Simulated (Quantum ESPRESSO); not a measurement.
**CaF2 (Fluorite): zone-centre phonons**

Which modes does CaF2 (Fluorite) have at the zone centre?

Method: DFT LDA, scalar-relativistic, plane waves, PseudoDojo norm-conserving pseudopotentials, in Quantum ESPRESSO 7.5.

**Measured values to reproduce.**

“Microwave characterisation of CaF2 at cryogenic temperatures using a dielectric resonator technique” (2012, arxiv:1209.0110) reports for CaF2, fluorite, by TE011 dielectric resonator (Bridgman-grown crystal machined into a cylinder, 15 K): static dielectric constant (real relative permittivity at 29.25 GHz, 15 K) 6.483 ± 0.026 [Microwave value at 29.25 GHz; abstract gives 6.484 at 15 K; uncertainty dominated by …].

## Step 1: Set-up

It takes space group Fm-3m (No. 225, cubic). The conventional cell has a = 5.462 Å, b = 5.462 Å, c = 5.462 Å, α = 90.00°, β = 90.00°, γ = 90.00°. Ca has 8 F at 2.37 Å nearest. Nearest to F lie 4 Ca at 2.37 Å. Farther neighbours and most contacts between anions are not listed.

## Step 2: A probe with smearing

Before anything dear is run, a loose run with smearing shows whether this is a metal and how far the cell is from rest.

probe.in

```
 &control
    calculation='scf',
    prefix='x',
    outdir='./tmp',
    pseudo_dir='./pseudo',
    tprnfor=.true.,
    tstress=.true.,
    verbosity='high',
 /
 &system
    ibrav=0,
    nat=3,
    ntyp=2,
    ecutwfc=92.0,
    occupations='smearing',
    smearing='gaussian',
    degauss=0.01,
 /
 &electrons
    conv_thr=1.0d-07,
    mixing_beta=0.7,
    electron_maxstep=100,
 /
ATOMIC_SPECIES
 Ca     40.0780  Ca.upf
 F      18.9984  F.upf
CELL_PARAMETERS angstrom
    -2.731000000    0.000000000    2.731000000
     0.000000000    2.731000000    2.731000000
    -2.731000000    2.731000000    0.000000000
ATOMIC_POSITIONS crystal
 Ca     0.000000000   0.000000000   0.000000000
 F      0.750000000   0.750000000   0.750000000
 F      0.250000000   0.250000000   0.250000000
K_POINTS automatic
 6 6 6 0 0 0
```

Launch:

```
$ OMP_NUM_THREADS=1 mpirun -n 4 pw.x -nk 4 -in probe.in > probe.out
```

The log of the run:

```text
[banners, grids, parts of the stress and lines that vanish by symmetry left out]
Program PWSCF v.7.5
     Message from routine setup:
     using ibrav=0 with symmetry is DISCOURAGED, use correct ibrav instead
[...]
kinetic-energy cutoff     =      92.0000  Ry
     charge density cutoff     =     368.0000  Ry
     scf convergence threshold =      1.0E-07
[...]
Exchange-correlation= SLA  PW   NOGX NOGC
                           (   1   4   0   0   0   0   0)
[...]
48 Sym. Ops., with inversion, found
[...]
(     0          1          0      )
                  (     0          0          1      )
[...]
(  0.0000000  1.0000000  0.0000000 )
                  ( -0.0000000 -0.0000000  1.0000000 )
[...]
(     1          0         -1      )
                  (     0          0         -1      )
[...]
(     0          1         -1      )
                  (     0          1          0      )
[...]
( -1.0000000  0.0000000  0.0000000 )
                  (  0.0000000  1.0000000 -0.0000000 )
[...]
number of k points=    16  Gaussian smearing, width (Ry)=  0.0100
[...]
End of self-consistent calculation
[...]
the Fermi energy is     9.3546 ev
!    total energy              =    -176.20079355 Ry
[...]
convergence has been achieved in   8 iterations
[...]
atom    1 type  1   force =     0.00000000    0.00000000   -0.00000000
     atom    2 type  2   force =     0.00000000    0.00000000    0.00000000
     atom    3 type  2   force =    -0.00000000    0.00000000   -0.00000000
[...]
Total force =     0.000000     Total SCF correction =     0.000000
[...]
total   stress  (Ry/bohr**3)                   (kbar)     P=      -67.42
[...]
XML data file, charge density, pseudopotentials, collected wavefunctions

   JOB DONE.
```

Run time: 5.7 s. Hardware: 4 MPI ranks of Arm Neoverse V1, shared host.

Read from the output:

```
volume per atom   : 13.58 Å³
pressure          : -6.742 GPa
gap on the k-mesh : 6.947 eV
```

A gap of 6.9 eV opens on this mesh, so the crystal is taken as an insulator; the start stands at -6.7 GPa.

## Step 3: Relaxing the cell and atoms

The relaxation runs at a cutoff a fifth above that of the response, since stress converges more slowly with the basis than frequencies do. Forces and stress are brought to rest with tight thresholds.

relax.in

```
 &control
    calculation='vc-relax',
    prefix='x',
    outdir='./tmp',
    pseudo_dir='./pseudo',
    tprnfor=.true.,
    tstress=.true.,
    forc_conv_thr=2.0d-05,
    etot_conv_thr=1.0d-07,
    nstep=40,
 /
 &system
    ibrav=0,
    nat=3,
    ntyp=2,
    ecutwfc=110,
    occupations='fixed',
    nbnd=14,
 /
 &electrons
    conv_thr=1.0d-11,
    mixing_beta=0.7,
    electron_maxstep=100,
 /
 &ions
 /
 &cell
    press_conv_thr=0.2,
 /
ATOMIC_SPECIES
 Ca     40.0780  Ca.upf
 F      18.9984  F.upf
CELL_PARAMETERS angstrom
    -2.731000000    0.000000000    2.731000000
     0.000000000    2.731000000    2.731000000
    -2.731000000    2.731000000    0.000000000
ATOMIC_POSITIONS crystal
 Ca     0.000000000   0.000000000   0.000000000
 F      0.750000000   0.750000000   0.750000000
 F      0.250000000   0.250000000   0.250000000
K_POINTS automatic
 6 6 6 0 0 0
```

Launch:

```
$ OMP_NUM_THREADS=1 mpirun -n 4 pw.x -nk 4 -in relax.in > relax.out
```

The log of the run:

```text
[banners, grids, parts of the stress and lines that vanish by symmetry left out]
[banner, memory and clock lines left out]
Program PWSCF v.7.5

[...]
kinetic-energy cutoff     =     110.0000  Ry
     charge density cutoff     =     440.0000  Ry
     scf convergence threshold =      1.0E-11
[...]
energy convergence thresh.=      1.0E-07
     force convergence thresh. =      2.0E-05
     press convergence thresh. =      2.0E-01
     Exchange-correlation= SLA  PW   NOGX NOGC
                           (   1   4   0   0   0   0   0)
[...]
48 Sym. Ops., with inversion, found
[...]
number of k points=    16
[...]
End of self-consistent calculation
[...]
highest occupied, lowest unoccupied level (ev):     2.9672    9.9147
!    total energy              =    -176.20083699 Ry
[...]
convergence has been achieved in  12 iterations
[...]
atom    1 type  1   force =    -0.00000000   -0.00000000    0.00000000
     atom    2 type  2   force =    -0.00000000    0.00000000   -0.00000000
     atom    3 type  2   force =     0.00000000    0.00000000    0.00000000
     Total force =     0.000000     Total SCF correction =     0.000000
[...]
total   stress  (Ry/bohr**3)                   (kbar)     P=      -66.96
[...]
number of bfgs steps    =   0
[...]
CELL_PARAMETERS (angstrom)
[...]
ATOMIC_POSITIONS (crystal)
Ca               0.0000000000        0.0000000000       -0.0000000000
F                0.7500000000        0.7500000000        0.7500000000
F                0.2500000000        0.2500000000        0.2500000000
[...]
New effective cutoffs (rho, wfc):  450.04  112.51
[...]
End of self-consistent calculation
[...]
highest occupied, lowest unoccupied level (ev):     3.3072   10.4599
!    total energy              =    -176.20426448 Ry
[...]
convergence has been achieved in   7 iterations
[...]
atom    1 type  1   force =     0.00000000   -0.00000000    0.00000000
     atom    2 type  2   force =    -0.00000000   -0.00000000   -0.00000000
     atom    3 type  2   force =     0.00000000    0.00000000    0.00000000
     Total force =     0.000000     Total SCF correction =     0.000000
[...]
total   stress  (Ry/bohr**3)                   (kbar)     P=      -40.84
[...]
number of bfgs steps    =   1
[...]
CELL_PARAMETERS (angstrom)
[...]
ATOMIC_POSITIONS (crystal)
Ca               0.0000000000        0.0000000000       -0.0000000000
[...]
New effective cutoffs (rho, wfc):  465.73  116.43
[...]
End of self-consistent calculation
[...]
highest occupied, lowest unoccupied level (ev):     3.8425   11.3132
!    total energy              =    -176.20589243 Ry
[...]
convergence has been achieved in   9 iterations
[...]
atom    1 type  1   force =    -0.00000000   -0.00000000    0.00000000
     atom    2 type  2   force =     0.00000000    0.00000000    0.00000000
     atom    3 type  2   force =    -0.00000000   -0.00000000   -0.00000000
     Total force =     0.000000     Total SCF correction =     0.000000
[...]
total   stress  (Ry/bohr**3)                   (kbar)     P=        7.20
[...]
number of bfgs steps    =   2
[...]
CELL_PARAMETERS (angstrom)
[...]
ATOMIC_POSITIONS (crystal)
[...]
New effective cutoffs (rho, wfc):  463.40  115.85
[...]
End of self-consistent calculation
[...]
highest occupied, lowest unoccupied level (ev):     3.7620   11.1853
!    total energy              =    -176.20593502 Ry
[...]
convergence has been achieved in   8 iterations
[...]
atom    1 type  1   force =     0.00000000    0.00000000    0.00000000
     atom    2 type  2   force =     0.00000000   -0.00000000   -0.00000000
     atom    3 type  2   force =    -0.00000000    0.00000000    0.00000000
     Total force =     0.000000     Total SCF correction =     0.000000
[...]
total   stress  (Ry/bohr**3)                   (kbar)     P=       -0.58
[...]
number of bfgs steps    =   3
[...]
CELL_PARAMETERS (angstrom)
[...]
ATOMIC_POSITIONS (crystal)
[...]
New effective cutoffs (rho, wfc):  463.57  115.89
[...]
End of self-consistent calculation
[...]
highest occupied, lowest unoccupied level (ev):     3.7680   11.1949
!    total energy              =    -176.20593531 Ry
[...]
convergence has been achieved in   5 iterations
[...]
atom    1 type  1   force =    -0.00000000    0.00000000   -0.00000000
     atom    2 type  2   force =    -0.00000000   -0.00000000   -0.00000000
     atom    3 type  2   force =     0.00000000    0.00000000    0.00000000
     Total force =     0.000000     Total SCF correction =     0.000000
[...]
total   stress  (Ry/bohr**3)                   (kbar)     P=       -0.01
[...]
number of bfgs steps    =   4
[...]
small trust_radius: resetting bfgs history
[...]
CELL_PARAMETERS (angstrom)
[...]
ATOMIC_POSITIONS (crystal)
[...]
New effective cutoffs (rho, wfc):  463.57  115.89
[...]
End of self-consistent calculation
[...]
highest occupied, lowest unoccupied level (ev):     3.7680   11.1949
!    total energy              =    -176.20593531 Ry
[...]
convergence has been achieved in   2 iterations
[...]
atom    1 type  1   force =     0.00000000    0.00000000    0.00000000
     atom    2 type  2   force =     0.00000000    0.00000000   -0.00000000
     atom    3 type  2   force =    -0.00000000   -0.00000000    0.00000000
     Total force =     0.000000     Total SCF correction =     0.000000
[...]
total   stress  (Ry/bohr**3)                   (kbar)     P=       -0.00
[...]
bfgs converged in   6 scf cycles and   5 bfgs steps
[...]
End of BFGS Geometry Optimization
     Final enthalpy           =    -176.2059353078 Ry
     File ./tmp/x.bfgs deleted, as requested
[...]
CELL_PARAMETERS (angstrom)
[...]
ATOMIC_POSITIONS (crystal)
[...]
F                0.7500000000        0.7500000000        0.7500000000
F                0.2500000000        0.2500000000        0.2500000000
[...]
Final scf calculation at the relaxed structure.
[...]
kinetic-energy cutoff     =     110.0000  Ry
     charge density cutoff     =     440.0000  Ry
     scf convergence threshold =      1.0E-13
[...]
press convergence thresh. =      2.0E-01
     Exchange-correlation= SLA  PW   NOGX NOGC
                           (   1   4   0   0   0   0   0)
[...]
48 Sym. Ops., with inversion, found
[...]
number of k points=    16
[...]
c_bands:  1 eigenvalues not converged
     c_bands:  1 eigenvalues not converged
     c_bands:  1 eigenvalues not converged
[...]
End of self-consistent calculation
[...]
highest occupied, lowest unoccupied level (ev):     3.7680   11.1949
!    total energy              =    -176.20593333 Ry
[...]
convergence has been achieved in  13 iterations
[...]
atom    1 type  1   force =     0.00000000    0.00000000    0.00000000
     atom    2 type  2   force =     0.00000000   -0.00000000    0.00000000
     atom    3 type  2   force =     0.00000000    0.00000000   -0.00000000
     Total force =     0.000000     Total SCF correction =     0.000000
[...]
total   stress  (Ry/bohr**3)                   (kbar)     P=        0.02
[...]
XML data file, charge density, pseudopotentials, collected wavefunctions
```

Wall time 43 s (4 MPI ranks); 2.9 min of CPU time.

The steps of the relaxation:

```
step  energy less that of the first step (eV)  largest force (eV/Å)  pressure (GPa)  volume (Å³)
   1                                   0.0000                0.0000           -6.70        40.74
   2                                  -0.0466                0.0000           -4.08        39.36
   3                                  -0.0688                0.0000            0.72        37.39
   4                                  -0.0694                0.0000           -0.06        37.67
   5                                  -0.0694                0.0000            0.00        37.65
   6                                  -0.0694                0.0000            0.00        37.65
   7                                  -0.0693                0.0000            0.00        37.65
```

```
conventional cell, symmetrised  before  after  change
                         a (Å)   5.462  5.320  -2.6 %
                         b (Å)   5.462  5.320  -2.6 %
                         c (Å)   5.462  5.320  -2.6 %
              volume (Å³/atom)   13.58  12.55  -7.6 %
```

Final coordinates:

```
Ca F
1.0
    -2.66021    0.00000    2.66021
     0.00000    2.66021    2.66021
    -2.66021    2.66021    0.00000
Ca F
1 2
Direct
  0.00000 0.00000 0.00000
  0.75000 0.75000 0.75000
  0.25000 0.25000 0.25000
```

The last row of the table of steps is pw.x's closing run on a basis chosen anew for the final cell, so its energy can jump.

Read from the output:

```yaml
volume_per_atom: 12.55 Å³
pressure: 0.002 GPa
gap_on_the_k_mesh: 7.427 eV
```

The volume changes by -7.6 % from the cell with which this run began.

## Step 4: Ground state

The response is built on this ground state, so it is converged far tighter than an energy would need. With a gap, occupations are fixed, which also allows the response to an electric field.

scf.in

```
 &control
    calculation='scf',
    prefix='x',
    outdir='./tmp',
    pseudo_dir='./pseudo',
    tprnfor=.true.,
    tstress=.true.,
 /
 &system
    ibrav=0,
    nat=3,
    ntyp=2,
    ecutwfc=92.0,
    occupations='fixed',
    nbnd=14,
 /
 &electrons
    conv_thr=1.0d-12,
    mixing_beta=0.7,
    electron_maxstep=100,
 /
ATOMIC_SPECIES
 Ca     40.0780  Ca.upf
 F      18.9984  F.upf
CELL_PARAMETERS angstrom
    -2.660214922    0.000000000    2.660214922
     0.000000000    2.660214922    2.660214922
    -2.660214922    2.660214922    0.000000000
ATOMIC_POSITIONS crystal
 Ca     0.000000000   0.000000000   0.000000000
 F      0.750000000   0.750000000   0.750000000
 F      0.250000000   0.250000000   0.250000000
K_POINTS automatic
 8 8 8 0 0 0
```

Launch:

```
$ OMP_NUM_THREADS=1 mpirun -n 4 pw.x -nk 4 -in scf.in > scf.out
```

The log of the run:

```text
[banners, grids, parts of the stress and lines that vanish by symmetry left out]
[banner, memory and clock lines left out]
Program PWSCF v.7.5

[...]
kinetic-energy cutoff     =      92.0000  Ry
     charge density cutoff     =     368.0000  Ry
     scf convergence threshold =      1.0E-12
[...]
Exchange-correlation= SLA  PW   NOGX NOGC
                           (   1   4   0   0   0   0   0)
[...]
48 Sym. Ops., with inversion, found
[...]
number of k points=    29
[...]
End of self-consistent calculation
[...]
highest occupied, lowest unoccupied level (ev):     3.7680   11.1949
!    total energy              =    -176.20588966 Ry
[...]
convergence has been achieved in  14 iterations
[...]
atom    1 type  1   force =     0.00000000    0.00000000    0.00000000
     atom    2 type  2   force =     0.00000000   -0.00000000   -0.00000000
     atom    3 type  2   force =    -0.00000000    0.00000000   -0.00000000
     Total force =     0.000000     Total SCF correction =     0.000000
[...]
total   stress  (Ry/bohr**3)                   (kbar)     P=       -0.09
[...]
XML data file, charge density, pseudopotentials, collected wavefunctions
```

Run time: 14 s. Hardware: 4 MPI ranks; 56 s of CPU time.

Read from the output:

| Item | Value |
| --- | --- |
| pressure | -0.009 GPa |

The cell stands at -0.009 GPa, close enough for phonons.

[end of part 1 of 2]

[Host names and launcher messages were left out of these logs when they were recorded.]

[Logs are printed without paths, hosts, clocks, repeated set-up lines and the standing remarks that a program may print on its own settings, such as how far it seeks lower states.]

[Hosts, paths, dates, database ids (printed as entryN), source tags and the programs' standing remarks are cut or masked in the printed files.]
